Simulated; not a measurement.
# Collinear magnetic orders of CrIr3

Aim: find out whether CrIr3 carries moments, and which collinear order costs least.

Calculated with an electronic-structure code; PBE; plane-wave spin-polarised DFT, collinear, default PAW files, self-consistent single point.

## (1) Starting point

Symmetry: Pm-3m, No. 221, cubic system. Conventional cell: a = 3.814 Å, b = 3.814 Å, c = 3.814 Å, α = 90.00°, β = 90.00°, γ = 90.00°. Nearest to Cr lie 12 Ir at 2.70 Å. Nearest to Ir lie 4 Cr at 2.70 Å and 8 Ir at 2.70 Å. Farther neighbours are not listed.

## (2) Start 1: ferro +

A self-consistent run from these starting moments shows which magnetic state they lead to.

All moments start parallel, the simplest order.

File input.yaml:

```yaml
crystal:
  lattice:
    - [3.8141374133, 0.0, 0.0]
    - [0.0, 3.8141374133, 0.0]
    - [0.0, 0.0, 3.8141374133]
  atoms:
    - { symbol: Cr, position: [0.0, 0.0, 0.0], spin: 2.5 }
    - { symbol: Ir, position: [0.0, 0.5, 0.5] }
    - { symbol: Ir, position: [0.5, 0.5, 0.0] }
    - { symbol: Ir, position: [0.5, 0.0, 0.5] }
magnetization:
  spin_polarized: true
kpoints:
  mp_grid: { grid: [10, 10, 10] }
hamiltonian:
  xc: pbe
scf:
  occupations: { method: fermi_dirac, width: 0.05 }
  lower_state_search: "off"
checkpoint:
  write: ground.run
  compress: false
  write_wavefunctions: false
  write_every: 100000
```

Run with:

```
dft run input.yaml --threads 2 --pin off --max-ram 5120MiB --backend cpu --events-out ev --progress --plain --runs-dir out
```

Numbers of over 12 decimals in the logs are rounded to 6 here.

Output:

```text
Engine: dft, aarch64-unknown-linux-gnu
Pseudopotentials: kind: paw
Pseudopotential: Cr, paw, valence charge 14, recommended cutoff 420 eV (normal), Cr.paw
Pseudopotential: Ir, paw, valence charge 17, recommended cutoff 420 eV (normal), Ir.paw
Functional definition: PBE
  parameter kappa = 0.804
  parameter beta = 0.066725
  exchange = pbe_x(kappa = kappa, mu = beta*pi^2/3)
  correlation = pbe_c(beta = beta)
Crystal: 4 atoms, lattice volume = 55.487 Å³
Basis set: ecut = 420 eV, 1045 PW (Γ)
Bands: 41, of which v1, the nominal top of the filled ones, is band 33 counted from 1 (32 counted from 0)
Symmetry: 48 space group operations
Space group: Pm-3m (ITA 221), of the structure as read, at distance tolerance 3.8e-5 Å
Magnetic group: BNS 221.92 (UNI 1594), of the structure as read, at distance tolerance 3.8e-5 Å
k-points: 56 of 1000
Non-local potential: Cr, projectors of the file, l = 0: 3, l = 1: 2, l = 2: 3, l = 3: 1
Non-local potential: Ir, projectors of the file, l = 0: 3, l = 1: 2, l = 2: 2, l = 3: 1
PAW form: soft (Blöchl's): semilocal exchange-correlation on the pseudo side does not see the compensation charge
PAW one-centre angular grid: Cr, 590 points (default); XC on 64 Gauss nodes
PAW one-centre angular grid: Ir, 590 points (default); XC on 64 Gauss nodes
Initial density: superposition of atomic densities (chi_scale 0.1, normalization cell, long waves kept (reshape's long-wave potential 0.00 eV rms))
Starting moments: Σ|m| = 2.5 μB on 1 of 4 sites
Initial wavefunctions: pseudopotential atomic-orbital guess
Functional: x = pbe(κ = 0.804, μ = 0.219515), c = pbe(β = 0.066725)
SCF iter   1: F=—  HF=-39186.089008 eV  |F-HF|=—  |Δ(HF+E_count)|=         —  Δρ=1.32e-1 (↑1.32e-1 ↓3.32e-2)  dr2=1.37e1  dr2_m=1.89e0  M=0.851 μB ∫|m|=1.856 μB  β_m=0.30  ethr=3.10e-3  ⟨swp⟩=5.2  Hψ=14342  notcnv=0
preconditioner: auto → Kerker (q_TF=auto, 2.801 Å⁻¹)  [metal: Δε(μ)=0.003 eV  Ē_g=7.173 eV  σ=0.050 eV  W_gap=0.02  n_scr=18 (ndim 8)  ℏωp=28.6 eV  f_vac=0.000  D(μ)=2.61/eV (n_scr^D=26)]
spin=Collinear: Kerker preconditioning applied to the charge; magnetization (m = ρ↑ − ρ↓) channel mixes plain (no charge-response kernel on spin).
SCF iter   2: F=—  HF=-39185.322580 eV  |F-HF|=—  |Δ(HF+E_count)|=   7.66e-1  Δρ=5.69e-2 (↑4.59e-2 ↓5.69e-2)  dr2=7.58e0  dr2_m=9.73e-2  M=1.480 μB ∫|m|=2.370 μB  β_m=0.30  ethr=3.10e-3  ⟨swp⟩=2.5  Hψ=8609  notcnv=0  defer=124
SCF iter   3: F=—  HF=-39184.841425 eV  |F-HF|=—  |Δ(HF+E_count)|=   4.81e-1  Δρ=4.13e-2 (↑4.13e-2 ↓1.94e-2)  dr2=1.27e0  dr2_m=2.18e-1  M=1.183 μB ∫|m|=2.257 μB  β_m=0.30  ethr=3.10e-3  ⟨swp⟩=2.2  Hψ=5911  notcnv=0  defer=125
SCF iter   4: F=—  HF=-39184.565241 eV  |F-HF|=—  |Δ(HF+E_count)|=   2.76e-1  Δρ=1.60e-2 (↑7.30e-3 ↓1.60e-2)  dr2=1.58e-1  dr2_m=3.58e-2  M=1.285 μB ∫|m|=2.428 μB  β_m=1.00  ethr=1.96e-3  ⟨swp⟩=2.0  Hψ=7435  notcnv=0  defer=120
SCF iter   5: F=—  HF=-39184.597057 eV  |F-HF|=—  |Δ(HF+E_count)|=   3.18e-2  Δρ=8.09e-3 (↑8.09e-3 ↓4.42e-3)  dr2=9.27e-2  dr2_m=4.24e-3  M=1.188 μB ∫|m|=2.444 μB  β_m=0.30  ethr=2.42e-4  ⟨swp⟩=2.4  Hψ=7596  notcnv=0  defer=97
SCF iter   6: F=—  HF=-39184.593561 eV  |F-HF|=—  |Δ(HF+E_count)|=   3.50e-3  Δρ=2.33e-3 (↑2.33e-3 ↓2.26e-3)  dr2=1.46e-2  dr2_m=6.45e-4  M=1.205 μB ∫|m|=2.479 μB  β_m=1.00  ethr=1.43e-4  ⟨swp⟩=2.0  Hψ=5377  notcnv=0  defer=97
SCF iter   7: F=—  HF=-39184.593285 eV  |F-HF|=—  |Δ(HF+E_count)|=   2.76e-4  Δρ=9.68e-4 (↑8.06e-4 ↓9.68e-4)  dr2=2.52e-3  dr2_m=7.64e-5  M=1.191 μB ∫|m|=2.484 μB  β_m=0.30  ethr=2.25e-5  ⟨swp⟩=1.0  Hψ=4539  notcnv=0  defer=97
SCF iter   8: F=—  HF=-39184.593065 eV  |F-HF|=—  |Δ(HF+E_count)|=   2.21e-4  Δρ=1.44e-3 (↑1.44e-3 ↓4.74e-4)  dr2=1.69e-3  dr2_m=2.99e-4  M=1.182 μB ∫|m|=2.471 μB  β_m=0.30  ethr=3.88e-6  ⟨swp⟩=2.3  Hψ=7490  notcnv=0  defer=97
SCF iter   9: F=—  HF=-39184.593211 eV  |F-HF|=—  |Δ(HF+E_count)|=   1.47e-4  Δρ=1.20e-3 (↑1.20e-3 ↓4.35e-4)  dr2=6.03e-4  dr2_m=3.05e-4  M=1.179 μB ∫|m|=2.465 μB  β_m=0.30  ethr=2.60e-6  ⟨swp⟩=1.0  Hψ=4498  notcnv=0  defer=97
SCF iter  10: F=—  HF=-39184.593339 eV  |F-HF|=—  |Δ(HF+E_count)|=   1.28e-4  Δρ=7.46e-4 (↑5.86e-4 ↓7.46e-4)  dr2=1.72e-5  dr2_m=2.25e-4  M=1.178 μB ∫|m|=2.461 μB  β_m=0.30  ethr=9.28e-7  ⟨swp⟩=1.2  Hψ=4546  notcnv=0  defer=97
[...]
SCF iter  15: F=—  HF=-39184.593750 eV  |F-HF|=—  |Δ(HF+E_count)|=   4.17e-5  Δρ=5.20e-4 (↑5.20e-4 ↓4.99e-4)  dr2=3.35e-7  dr2_m=1.32e-4  M=1.169 μB ∫|m|=2.437 μB  β_m=0.30  ethr=1.95e-9  ⟨swp⟩=2.1  Hψ=7820  notcnv=0  defer=97
SCF iter  16: F=—  HF=-39184.593782 eV  |F-HF|=—  |Δ(HF+E_count)|=   3.13e-5  Δρ=4.90e-4 (↑4.90e-4 ↓4.39e-4)  dr2=1.81e-6  dr2_m=1.10e-4  M=1.168 μB ∫|m|=2.434 μB  β_m=0.30  ethr=1.54e-10  ⟨swp⟩=3.1  Hψ=11945  notcnv=0
SCF iter  17: F=—  HF=-39184.593805 eV  |F-HF|=—  |Δ(HF+E_count)|=   2.35e-5  Δρ=4.43e-4 (↑3.50e-4 ↓4.43e-4)  dr2=6.05e-6  dr2_m=7.99e-5  M=1.167 μB ∫|m|=2.431 μB  β_m=0.30  ethr=5.16e-10  ⟨swp⟩=2.4  Hψ=7973  notcnv=0  defer=97
Mixer restart at iter 17: flushing history
spin-set hold released at iteration 17 (site moments' squared step at or under half its running peak, from the soft ceiling on): the magnetisation degrees of freedom join the quasi-Newton model from the next iteration; the mixer history was flushed
SCF iter  18: F=—  HF=-39184.593822 eV  |F-HF|=—  |Δ(HF+E_count)|=   1.73e-5  Δρ=4.24e-4 (↑4.24e-4 ↓3.36e-4)  dr2=6.30e-6  dr2_m=7.34e-5  M=1.166 μB ∫|m|=2.428 μB  β_m=0.65  ethr=5.16e-10  ⟨swp⟩=2.5  Hψ=7974  notcnv=0  defer=97
SCF iter  19: F=—  HF=-39184.593851 eV  |F-HF|=—  |Δ(HF+E_count)|=   2.91e-5  Δρ=3.70e-4 (↑1.24e-4 ↓3.70e-4)  dr2=5.08e-5  dr2_m=3.04e-5  M=1.166 μB ∫|m|=2.423 μB  β_m=0.37  ethr=5.16e-10  ⟨swp⟩=2.8  Hψ=8462  notcnv=0  defer=97
SCF iter  20: F=—  HF=-39184.593869 eV  |F-HF|=—  |Δ(HF+E_count)|=   1.73e-5  Δρ=1.64e-4 (↑1.63e-4 ↓1.64e-4)  dr2=1.08e-7  dr2_m=1.36e-5  M=1.164 μB ∫|m|=2.416 μB  β_m=0.83  ethr=5.16e-10  ⟨swp⟩=2.7  Hψ=8548  notcnv=0  defer=97
SCF iter  21: F=—  HF=-39184.593878 eV  |F-HF|=—  |Δ(HF+E_count)|=   9.74e-6  Δρ=1.96e-5 (↑1.96e-5 ↓7.75e-6)  dr2=1.37e-7  dr2_m=8.01e-8  M=1.162 μB ∫|m|=2.406 μB  β_m=0.91  ethr=1.54e-10  ⟨swp⟩=3.5  Hψ=12100  notcnv=0
SCF iter  22: F=—  HF=-39184.593879 eV  |F-HF|=—  |Δ(HF+E_count)|=   7.30e-8  Δρ=7.10e-6 (↑7.10e-6 ↓5.37e-6)  dr2=1.14e-7  dr2_m=2.36e-9  M=1.162 μB ∫|m|=2.405 μB  β_m=0.96  ethr=1.66e-10  ⟨swp⟩=2.1  Hψ=7873  notcnv=0  defer=97
SCF iter  23: F=-39184.593878 eV  HF=-39184.593878 eV  |F-HF|=2.56e-9  |Δ(HF+E_count)|=   3.57e-9  Δρ=1.20e-6 (↑1.20e-6 ↓8.84e-7)  dr2=2.79e-9  dr2_m=1.30e-10  M=1.162 μB ∫|m|=2.405 μB  ethr=1.54e-10  ⟨swp⟩=2.0  Hψ=6537  notcnv=0
SCF 1 converged in 23 iterations: F = -39184.593878 eV  dr2 = 2.79e-9
  greatest PAW one-centre occupation: 1.000 electrons in one spin orbital (limit 2), on the Cr atom at site 0 (counted from 0), in its partial waves of l = 0
SCF converged after 23 iterations
Magnetization: 1.1624 μB (33.0812 up, 31.9188 down)
Absolute magnetization: 2.4053 μB (∫|ρ↑−ρ↓|, with the PAW one-centre terms)
Spin contamination: 0.2982 ħ² per cell (⟨S²⟩ above its minimum at these occupations)
Per-site moments (μB) at R_I (Å): [(1.697418, 1.112514), (-0.185425, 1.112514), (-0.185425, 1.112514), (-0.185425, 1.112514)]
Free energy (F): -39184.593878 eV
Harris-Foulkes:  -39184.593878 eV  (|F-HF|=2.56e-9)
Internal energy: -39184.573488 eV  (E = F + TS)
E sigma→0 (E₀):  -39184.583683 eV
Entropy (-TS):   -0.020391 eV (-5.098 meV/atom)
Fermi energy:    23.537889 eV
--- Per-component energies (eV) ---
  E_band       = -437.302660
  E_kinetic    = 2209.355481
  E_local      = -4492.583153  (includes V_loc(G=0)·N_el)
  E_nonlocal   = 296.316927
  E_hartree    = 1781.359032
  E_xc         = -943.905169
  E_vxc        = -1078.892363  (∫ρ·V_xc dr)
  E_paw        = -28864.866229  (= ΣΔE_a)
  E_vpaw       = -934.217505  (= ΣTr[D̂ρ^β])
  E_aug_tail   = 0.000525  (compensation charges beyond the density's cutoff)
  E_ewald      = -9170.250902
  E_smearing   = -0.020391  (= −TS)
  E_closure    = -0.000000  (closes the sum)
  Σ components = -39184.593878   (vs F -39184.593878, Δ=0.00e0)
```

Elapsed: 12 s, on 2 threads of Arm Neoverse V2, shared host; peak memory 0.43 GiB.

Site moment by atom:

```
atom  site moment (μB)
 Cr1              1.70
 Ir2             -0.19
 Ir3             -0.19
 Ir4             -0.19
```

The run ends ferromagnetic, with moments up to 1.70 μB.

## (3) Start 2: antiferro q=(0,0,1/2) +−

Wavevectors q are in fractions of the reciprocal vectors of the first cell as typed.

Opposed moments come next; the k mesh has the same density, so that energies compare.

This order needs a doubled cell of 8 atoms.

input.yaml, the sections that differ from step 2:

```yaml
crystal:
  lattice:
    - [3.8141374133, 0.0, 0.0]
    - [0.0, 3.8141374133, 0.0]
    - [0.0, 0.0, 7.6282748266]
  atoms:
    - { symbol: Cr, position: [0.0, 0.0, 0.0], spin: 2.5 }
    - { symbol: Cr, position: [0.0, 0.0, 0.5], spin: -2.5 }
    - { symbol: Ir, position: [0.0, 0.5, 0.25] }
    - { symbol: Ir, position: [0.0, 0.5, 0.75] }
    - { symbol: Ir, position: [0.5, 0.5, 0.0] }
    - { symbol: Ir, position: [0.5, 0.5, 0.5] }
    - { symbol: Ir, position: [0.5, 0.0, 0.25] }
    - { symbol: Ir, position: [0.5, 0.0, 0.75] }
kpoints:
  mp_grid: { grid: [10, 10, 5] }
# magnetization, hamiltonian, scf, checkpoint: as in step 2
```

Output:

```text
[...]
Crystal: 8 atoms, lattice volume = 110.973 Å³
Basis set: ecut = 420 eV, 2153 PW (Γ)
Bands: 81, of which v1, the nominal top of the filled ones, is band 65 counted from 1 (64 counted from 0)
Symmetry: 16 space group operations
[...]
k-points: 63 of 500
[...]
Starting moments: Σ|m| = 5 μB on 2 of 8 sites
Starting magnetic order: antiferromagnet; a translation exchanges its spin sublattices: spin-degenerate at every k-point
[...]
SCF iter   1: F=—  HF=-78372.023690 eV  |F-HF|=—  |Δ(HF+E_count)|=         —  Δρ=9.98e-2 (↑9.98e-2 ↓9.98e-2)  dr2=3.04e1  dr2_m=4.10e0  M=0.000 μB ∫|m|=2.852 μB  β_m=0.30  ethr=3.10e-3  ⟨swp⟩=4.2  Hψ=14756  notcnv=0  defer=20
[...]
SCF iter   8: F=—  HF=-78368.963281 eV  |F-HF|=—  |Δ(HF+E_count)|=   2.53e-3  Δρ=2.18e-3 (↑2.18e-3 ↓2.18e-3)  dr2=9.58e-4  dr2_m=4.66e-3  M=0.000 μB ∫|m|=3.489 μB  β_m=0.30  ethr=5.63e-6  ⟨swp⟩=2.0  Hψ=8154  notcnv=0  defer=194
[...]
spin-set hold released at iteration 8 (site moments contracting): the magnetisation degrees of freedom join the quasi-Newton model from the next iteration; the mixer history was flushed
SCF iter   9: F=—  HF=-78368.966152 eV  |F-HF|=—  |Δ(HF+E_count)|=   2.87e-3  Δρ=2.37e-3 (↑2.37e-3 ↓2.37e-3)  dr2=8.85e-4  dr2_m=5.59e-3  M=0.000 μB ∫|m|=3.449 μB  β_m=0.39  ethr=7.37e-7  ⟨swp⟩=2.0  Hψ=7346  notcnv=0  defer=194
[...]
SCF iter  18: F=-78368.977022 eV  HF=-78368.977022 eV  |F-HF|=1.14e-8  |Δ(HF+E_count)|=  2.18e-10  Δρ=1.46e-6 (↑1.46e-6 ↓1.46e-6)  dr2=1.20e-8  dr2_m=1.86e-10  M=0.000 μB ∫|m|=3.074 μB  ethr=2.09e-11  ⟨swp⟩=1.0  Hψ=10744  notcnv=0
SCF 1 converged in 18 iterations: F = -78368.977022 eV  dr2 = 1.20e-8
[...]
SCF converged after 18 iterations
an eigenvalue changed by more than its tolerance at an iteration that met the thresholds in force, so the SCF went on 1 time: the last check found none over its tolerance
Magnetization: 0.0000 μB (65.0000 up, 65.0000 down)
Absolute magnetization: 3.0886 μB (∫|ρ↑−ρ↓|, with the PAW one-centre terms)
[...]
Per-site moments (μB) at R_I (Å): [(1.312420, 1.112514), (-1.312420, 1.112514), (-1.0235944521385115e-15, 1.112514), (1.0527295715602605e-15, 1.112514), (-0.033755, 1.112514), (0.033755, 1.112514), (-9.902619154333159e-16, 1.112514), (1.01834475631253e-15, 1.112514)]
Free energy (F): -78368.977022 eV
[...]
Internal energy: -78368.920923 eV  (E = F + TS)
E sigma→0 (E₀):  -78368.948973 eV
Entropy (-TS):   -0.056099 eV (-7.012 meV/atom)
Fermi energy:    23.556114 eV
[...]
```

It took 30 s on 2 threads; peak memory 0.87 GiB; 56 s of CPU time.

Site moment by atom:

| atom | site moment (μB) |
| --- | --- |
| Cr1 | 1.31 |
| Cr2 | -1.31 |
| Ir3 | 0.00 |
| Ir4 | 0.00 |
| Ir5 | -0.03 |
| Ir6 | 0.03 |
| Ir7 | 0.00 |
| Ir8 | 0.00 |

The run ends antiferromagnetic, with moments up to 1.31 μB, 26.3 meV an atom above the first run in free energy.

## (4) Start 3: antiferro q=(1/2,1/2,1/2) +−

The density is converged from the given moments; the state reached depends on that start.

This order needs a doubled cell of 8 atoms.

This run holds the same structure in another cell (a 3.814 → 7.628 Å, b 3.814 → 5.394 Å, c 7.628 → 5.394 Å, α 90.0 → 60.0°, β 90.0 → 45.0°, γ 90.0 → 45.0°).

input.yaml, the sections that differ from step 3:

```yaml
crystal:
  lattice:
    - [7.6282748266, 0.0, 0.0]
    - [3.8141374133, 3.8141374133, 0.0]
    - [3.8141374133, 0.0, 3.8141374133]
  atoms:
    - { symbol: Cr, position: [0.0, 0.0, 0.0], spin: 2.5 }
    - { symbol: Cr, position: [0.5, 0.0, 0.0], spin: -2.5 }
    - { symbol: Ir, position: [0.5, 0.5, 0.5] }
    - { symbol: Ir, position: [0.0, 0.5, 0.5] }
    - { symbol: Ir, position: [0.0, 0.5, 0.0] }
    - { symbol: Ir, position: [0.5, 0.5, 0.0] }
    - { symbol: Ir, position: [0.0, 0.0, 0.5] }
    - { symbol: Ir, position: [0.5, 0.0, 0.5] }
kpoints:
  mp_grid: { grid: [5, 10, 10] }
# magnetization, hamiltonian, scf, checkpoint: as in step 3
```

Output:

```text
[...]
Crystal: 8 atoms, lattice volume = 110.973 Å³
Basis set: ecut = 420 eV, 2109 PW (Γ)
Bands: 81, of which v1, the nominal top of the filled ones, is band 65 counted from 1 (64 counted from 0)
Symmetry: 48 space group operations
[...]
k-points: 28 of 500
[...]
Starting moments: Σ|m| = 5 μB on 2 of 8 sites
[...]
Free energy (F): -78369.013036 eV
[...]
Internal energy: -78368.961834 eV  (E = F + TS)
E sigma→0 (E₀):  -78368.987435 eV
Entropy (-TS):   -0.051202 eV (-6.400 meV/atom)
Fermi energy:    23.567266 eV
[...]
[key lines of the parts left out:]
SCF converged after 26 iterations
Magnetization: 0.0000 μB (65.0000 up, 65.0000 down)
```

The job ended after 14 s (2 threads; peak memory 0.63 GiB).

Site moment by atom:

| atom | site moment (μB) |
| --- | --- |
| Cr1 | 1.62 |
| Cr2 | -1.62 |
| Ir3 | 0.00 |
| Ir4 | 0.00 |
| Ir5 | 0.00 |
| Ir6 | 0.00 |
| Ir7 | 0.00 |
| Ir8 | 0.00 |

The run ends antiferromagnetic, with moments up to 1.62 μB, 21.8 meV an atom above the first run in free energy.

## (5) Run 4 (antiferro q=(0,1/2,1/2) +−)

This order needs a doubled cell of 8 atoms.

This run holds the same structure in another cell (a 7.628 → 3.814 Å, b 5.394 → 7.628 Å, α 60.0 → 45.0°, β 45.0 → 90.0°, γ 45.0 → 90.0°).

input.yaml, the sections that differ from step 4:

```yaml
crystal:
  lattice:
    - [3.8141374133, 0.0, 0.0]
    - [0.0, 7.6282748266, 0.0]
    - [0.0, 3.8141374133, 3.8141374133]
  atoms:
    - { symbol: Cr, position: [0.0, 0.0, 0.0], spin: 2.5 }
    - { symbol: Cr, position: [0.0, 0.5, 0.0], spin: -2.5 }
    - { symbol: Ir, position: [0.0, 0.0, 0.5] }
    - { symbol: Ir, position: [0.0, 0.5, 0.5] }
    - { symbol: Ir, position: [0.5, 0.25, 0.0] }
    - { symbol: Ir, position: [0.5, 0.75, 0.0] }
    - { symbol: Ir, position: [0.5, 0.75, 0.5] }
    - { symbol: Ir, position: [0.5, 0.25, 0.5] }
kpoints:
  mp_grid: { grid: [10, 5, 10] }
# magnetization, hamiltonian, scf, checkpoint: as in step 4
```

Output:

```text
[...]
Crystal: 8 atoms, lattice volume = 110.973 Å³
Basis set: ecut = 420 eV, 2137 PW (Γ)
Bands: 81, of which v1, the nominal top of the filled ones, is band 65 counted from 1 (64 counted from 0)
Symmetry: 16 space group operations
[...]
k-points: 72 of 500
[...]
Starting moments: Σ|m| = 5 μB on 2 of 8 sites
[...]
Free energy (F): -78368.889533 eV
[...]
Internal energy: -78368.825530 eV  (E = F + TS)
E sigma→0 (E₀):  -78368.857532 eV
Entropy (-TS):   -0.064003 eV (-8.000 meV/atom)
Fermi energy:    23.546009 eV
[...]
[key lines of the parts left out:]
SCF converged after 18 iterations
Magnetization: 0.0000 μB (65.0000 up, 65.0000 down)
```

Run time: 32 s. Hardware: 2 threads; peak memory 0.94 GiB; 62 s of CPU time.

The run ends antiferromagnetic, with moments up to 1.17 μB, 37.3 meV an atom above the first run in free energy.

## (6) Energies of the orders

Lowest of the starts tried; no proof of the ground state. Ranking, by row:

| typed order | final state | order kept | energy over the lowest (meV an atom) | energy (meV a magnetic atom) | largest moment (μB) | net moment (μB a cell) | atoms |
| --- | --- | --- | --- | --- | --- | --- | --- |
| ferro + | ferromagnetic | yes | 0 | 0 | 1.697 | 1.162 | 4 |
| antiferro q=(1/2,1/2,1/2) +- | antiferromagnetic | yes | 21.84 | 87.36 | 1.622 | 0 | 8 |
| antiferro q=(0,0,1/2) +- | antiferromagnetic | yes | 26.34 | 105.4 | 1.312 | 0 | 8 |
| antiferro q=(0,1/2,1/2) +- | antiferromagnetic | yes | 37.28 | 149.1 | 1.174 | 0 | 8 |

## (7) Check by the couplings

Couplings from a run on the lowest state (constrained moments), for some of the shells:

```
 pair  distance (Å)  mean J (meV)  range within the shell (meV)
Cr–Cr          3.81          7.34                             0
Cr–Cr          5.39          6.06                             0
Cr–Cr          6.61         -1.26                             0
Cr–Cr          7.63         0.856                             0
Cr–Cr          8.53         0.229                             0
Cr–Cr          9.34        -0.114                             0
```

With E = −Σ J e·e over ordered pairs, summed pair by pair out to 10.79 Å, the orders cost (meV a magnetic atom):

| typed order | self-consistent | from the couplings |
| --- | --- | --- |
| ferro + | 0.0 | 0.0 |
| antiferro q=(1/2,1/2,1/2) +- | 87.4 | 78.8 |
| antiferro q=(0,0,1/2) +- | 105.4 | 106.1 |
| antiferro q=(0,1/2,1/2) +- | 149.1 | 159.3 |

## (8) Summary of results

```
lowest state found                : ferromagnetic (typed ferro +)
largest site moment in that state : 1.70 μB
net moment a cell in that state   : 1.16 μB
next state                        : antiferromagnetic, 87.4 meV a magnetic atom higher
```

**Reading.** Of the runs that finished, the ferromagnetic state from the start «ferro +» lies lowest, with moments up to 1.70 μB, 87 meV a magnetic atom below the next, an antiferromagnetic state. The couplings rank the orders as the self-consistent runs do; the largest miss is 10.2 meV, on an order at 149 meV.

What this leaves open: Only free energies at a smearing of 0.05 eV are compared; with states at the Fermi level the differences shift at zero width. Only the starts of this study were tried, which is no proof of the ground state: further patterns and wavevectors are not in the ranking. The cell is a computed entry of a database, at its computed volume; whether it is the phase that this substance takes at low temperature was not checked, so the results belong to this structure alone. The program's own search for lower states was off in the run that this rests on.

[Logs and program files are shortened in this print: banners, set-up blocks, solver, clock and traceback lines can be left out without a mark of their own.]

[Logs are printed without paths, hosts, clocks, repeated set-up lines and the standing remarks that a program may print on its own settings, such as how far it seeks lower states.]

[Hosts, paths, dates, database ids (printed as entryN), source tags and the programs' standing remarks are cut or masked in the printed files.]

[Where a cell is said to come from a database of computed structures, the database is the Materials Project.]
